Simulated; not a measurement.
# Charge state +1 of H_O in ZnO (P6_3mc), part 2 of 2

How does the lattice of ZnO (P6_3mc) respond to H_O at charge +1, and which states lie at the filling edge? The model is a cell of 72 host atoms with 1 O taken out and 1 H put in.

Plane-wave PAW DFT, r2SCAN and HSE06; relaxation and single points of a defect supercell at fixed charge in a uniform background.

So far. Step 3 (Single point on the relaxed structure): Under r2SCAN at the first k-point of a 2×2×2 shifted mesh, the highest filled state is spread over 51 of 72 atoms, and the lowest empty one, 2.77 eV above it, is spread over 68 of 72 atoms.

**4. Relaxing the atoms, HSE06**

Level of this step: plane-wave PAW DFT, HSE06; relaxation of all atoms of a supercell at fixed charge in a uniform background; PAW set soft_1.

A change of functional changes the forces, most of all where a carrier localises, so the structure is relaxed again under HSE06.

The sampling is now one point at (¼, ¼, ¼).

The input, qp1.hrelax/input.yaml:

```yaml
crystal:
  checkpoint: "../qp1.relax.run"
  host: checkpoint
total_charge: 1
basis:
  ecutwfc: 420
  xc_grid: 2
hamiltonian:
  xc: hse06
  pseudopotentials: { kind: paw, paw: { folder: soft_1 } }
kpoints:
  mp_grid: { grid: [1, 1, 1], shift: [0.25, 0.25, 0.25] }
scf:
  occupations: { method: fixed }
  max_iter: 60
output:
  forces: true
  charged_corrections:
    epsilon: [5.3, 5.3, 5.34]
    static_epsilon: [10.11, 10.11, 10.97]
    defect_position: [0.555556, 0.444444, 0.439946]
relax:
  f_tol: 0.03
  max_steps: 40
  escape_saddle: false
checkpoint:
  write: "../qp1.hrelax.run"
  compress: false
  write_wavefunctions: true
  write_every: 100000
```

Run with:

```
$ dft run input.yaml --threads 32 --pin off --max-ram 84787MiB --backend cuda --events-out ev --progress --plain --runs-dir out --max-vram 78GiB
```

Numbers of over 12 decimals in the logs are rounded to 6 here.

Log:

```text
[...]
Warning: kpoints.mp_grid.shift: disabling space-group detection — at a shift other than 0 and half a step a hybrid functional's run that is held to the crystal's symmetry can end above its lowest state, and by default nothing tells of it, so the full k-mesh [...]
[...]
exact exchange: scf.exx.singularity resolves to wigner_seitz, which cuts the screened interaction at the faces of the exchange supercell's Wigner-Seitz cell, so that each pair interacts once, at the shortest of its separations (the periodic images that this [...]
[...]
davidson cushion auto → on  (no smearing: the cushion is to keep the highest requested band from converging to the state above it; pin scf.eigensolver.cushion to override)
[...]
Crystal: 72 atoms, lattice volume = 850.248 Å³
Basis set: ecut = 420 eV, 16571 PW (Γ), exchange–correlation on 144×144×144 points (8 copies of the dense FFT grid, shifted against one another)
[...]
Free energy (F): -139378.075279 eV
[...]
Internal energy: -139378.075279 eV  (E = F + TS)
E sigma→0 (E₀):  -139378.075279 eV
Fermi energy:    5.716396 eV
[...]
--- Forces (eV/Å), atoms counted from 1 ---
  atom   1  Zn     0.00101237     0.00303650     0.00024847
  atom   2  Zn    -0.00002887    -0.00315657    -0.00117752
  [... 4 atoms left out ...]
  [... 66 more lines of this table ...]
  max |Σ_I F_I| component: 4.15e-4 eV/Å
[...]
--- Band table (eV) ---
[...]
guard bands above this table: 36 of the run's 393 bands. The solve was not asked for them (output.publish_guard_bands: true or output.eigenvalues: true publishes all)
--- Relaxed structure (3 steps of the walk, 3 accepted, 0 SCFs on fresh bases) ---
  F+E_penalty+E_count = -139378.07527914 eV   max|allowed force component| = 1.758e-2 eV/Å
  atoms:
    - { symbol: Zn, position: [0.220067, 0.109999, 0.248724] }
    - { symbol: Zn, position: [0.110345, 0.222361, -0.000991] }
    [... 4 atoms left out ...]
  [... 66 more lines of this table ...]
```

Run time: 19 s. Hardware: 1 × NVIDIA GB200 with 32 threads of Arm Neoverse V2, shared host; peak memory 2.7 GiB; 78 s of CPU time.

Relaxation path:

```tsv
step	energy less that of the first step (eV)	largest force component (eV/Å)
1	0.0000	0.0960
2	-0.0020	0.0479
3	-0.0028	0.0176
```

The atoms that moved most (Å):

```tsv
atom	dx	dy	dz	length
Zn33	0.000	-0.002	-0.021	0.021
Zn62	0.014	0.007	0.005	0.017
Zn38	-0.009	0.004	0.004	0.011
Zn30	0.000	-0.008	0.002	0.009
H35	-0.001	-0.006	0.004	0.007
```

The largest force component ends at 0.0176 eV/Å, within the tolerance of 0.03 eV/Å. The energy fell by 0.00 eV.

Neighbours of H35 at the end:

```tsv
atom	distance (Å)
Zn38	2.000
Zn62	2.011
Zn30	2.082
Zn33	2.115
O40	3.146
O64	3.152
O32	3.176
O43	3.190
O36	3.192
O67	3.196
O60	3.196
O11	3.207
O28	3.210
O59	3.216
O3	3.237
O27	3.239
```

**5. Levels and charges at this geometry**

This run also reports how far each state near the gap is spread.

The input, qp1.hyb/input.yaml:

```yaml
crystal:
  checkpoint: "../qp1.hrelax.run"
  host: checkpoint
total_charge: 1
basis:
  ecutwfc: 420
  xc_grid: 2
hamiltonian:
  xc: hse06
  pseudopotentials: { kind: paw, paw: { folder: soft_1 } }
kpoints:
  mp_grid: { grid: [1, 1, 1], shift: [0.25, 0.25, 0.25] }
scf:
  occupations: { method: fixed }
  max_iter: 60
output:
  forces: true
  charged_corrections:
    epsilon: [5.3, 5.3, 5.34]
    static_epsilon: [10.11, 10.11, 10.97]
    defect_position: [0.555556, 0.444444, 0.439946]
  eigenvalues: true
  eigenstates: { localisation: true }
checkpoint:
  read: "../qp1.hrelax.run"
  write: "../qp1.hyb.run"
  compress: false
  write_wavefunctions: false
  write_every: 100000
```

Log:

```text
[...]
GPU FFT provider: cuFFT
GPU libraries: cuBLAS 13.8.1, cuFFT 12.4.0, cuSOLVER 12.3.2
[...]
Crystal: 72 atoms, lattice volume = 850.248 Å³
Basis set: ecut = 420 eV, 16571 PW (Γ), exchange–correlation on 144×144×144 points (8 copies of the dense FFT grid, shifted against one another)
Bands: 393, of which v1, the nominal top of the filled ones, is band 321 counted from 1 (320 counted from 0)
Symmetry: 1 space group operations
k-points: 1
[...]
GPU buffer pool allocated for 373248 grid points (all kernels)
[...]
Exchange kernel: α = 0.2500, screened, ω = 0.2079 Å⁻¹, Wigner–Seitz truncation, v(0) = 881.5643 eV·Å³, q-mesh 1×1×1, nearest image of the exchange supercell L = 9.70 Å, pair-density grid 45×45×50, without the augmentation charges, whose exchange is taken in [...]
Frozen-core exchange: fock
[...]
SCF iter   2: F=-139378.075279 eV  HF=-139378.075279 eV  |Δ(HF+E_count)|=    0.00e0  Δρ=2.80e-7  dr2=3.37e-10 sched 1.00e-12)  Hψ=866
SCF 1 converged in 2 iterations: F = -139378.075279 eV  dr2 = 3.37e-10
  Residual-converged pass: ⟨swp⟩=2.0  Hψ=553  notcnv=0  max |occ|·‖R‖ = 5.4e-6 eV (tolerance 6.7e-6 eV)  dr2=3.70e-10  dr2_onsite=4.52e-11  max |Δocc| = 0.0e0
[...]
hybrid outer 1: dexx = +7.458e-11 eV, tail = 7.88e-10 eV
[...]
SCF 2 converged in 2 iterations: F = -139378.075279 eV  dr2 = 2.93e-10
[...]
the search or the solves at the SCF's close seem to have found levels that the self-consistency loop had missed (the run counts 1). By its estimate they hold under 1e-12 electrons; where the run keeps them, the occupations were computed again with them
[...]
Free energy (F): -139378.075279 eV
[...]
Internal energy: -139378.075279 eV  (E = F + TS)
E sigma→0 (E₀):  -139378.075279 eV
Fermi energy:    5.716396 eV
[...]
--- Forces (eV/Å), atoms counted from 1 ---
  atom   1  Zn     0.00105358     0.00306684     0.00025430
  atom   2  Zn    -0.00001463    -0.00319621    -0.00116127
  [... 4 atoms left out ...]
  [... 66 more lines of this table ...]
  max |Σ_I F_I| component: 1.94e-5 eV/Å
[...]
--- Band table (eV) ---
[...]
```

Elapsed: 7.7 s, on 1 × NVIDIA GB200 with 32 threads; peak memory 2.5 GiB.

Under HSE06 at one point at (¼, ¼, ¼), the highest filled state is spread over 48 of 72 atoms, and the lowest empty one, 4.08 eV above it, is spread over 68 of 72 atoms.

**6. Outcome**

- charge: +1
- total moment: none, the run has no spin polarisation
- energy gained in the first finished relaxation of this state as set up: 1.37 eV, from the randomly displaced start
- largest displacement from the ideal sites (HSE06): 0.11 Å, counted against the far atoms
- neighbours of H35 (HSE06): Zn 2.00, Zn 2.01, Zn 2.08, Zn 2.12, O 3.15, O 3.15, O 3.18, O 3.19, O 3.19, O 3.20, O 3.20, O 3.21, O 3.21 Å
- move of H35 off its site: 0.04 Å
- highest filled state at the first k-point (r2SCAN, 2×2×2 shifted mesh): spread over 51 of 72 atoms
- lowest empty state at the first k-point (r2SCAN, 2×2×2 shifted mesh): 2.77 eV above it, spread over 68 of 72 atoms
- highest filled state at the first k-point (HSE06, one point at (¼, ¼, ¼)): spread over 48 of 72 atoms
- lowest empty state at the first k-point (HSE06, one point at (¼, ¼, ¼)): 4.08 eV above it, spread over 68 of 72 atoms

What this shows: At charge +1 the cell relaxes by 1.37 eV from its start (a figure that depends in part on that start) in its first finished relaxation; after the last one (HSE06) atoms stand up to 0.11 Å from the ideal sites; at the first k-point (r2SCAN, 2×2×2 shifted mesh) the highest filled state is spread over 51 of 72 atoms and the lowest empty one lies 2.77 eV above it. The energy fell by 1.365 eV from the randomly displaced start; against the sites as typed, Zn30 ends farthest off, by 0.09 Å, once the mean shift is taken out. Under HSE06, first to last step the energy falls by 0.003 eV; the largest move, 0.021 Å, is that of Zn33. Keep in mind (HSE06 results): one k-point off the zone centre stands for the whole zone.

[Logs are printed without paths, hosts, clocks, repeated set-up lines and the standing remarks that a program may print on its own settings, such as how far it seeks lower states.]

[Hosts, paths, dates, database ids (printed as entryN), source tags and the programs' standing remarks are cut or masked in the printed files.]

[A defect's name tells the site on which it was built; relaxed atoms can leave that site.]

[For some hosts the program warned that the k-mesh of the response run may be too coarse for force constants and the static dielectric constant; such warnings are not shown here.]
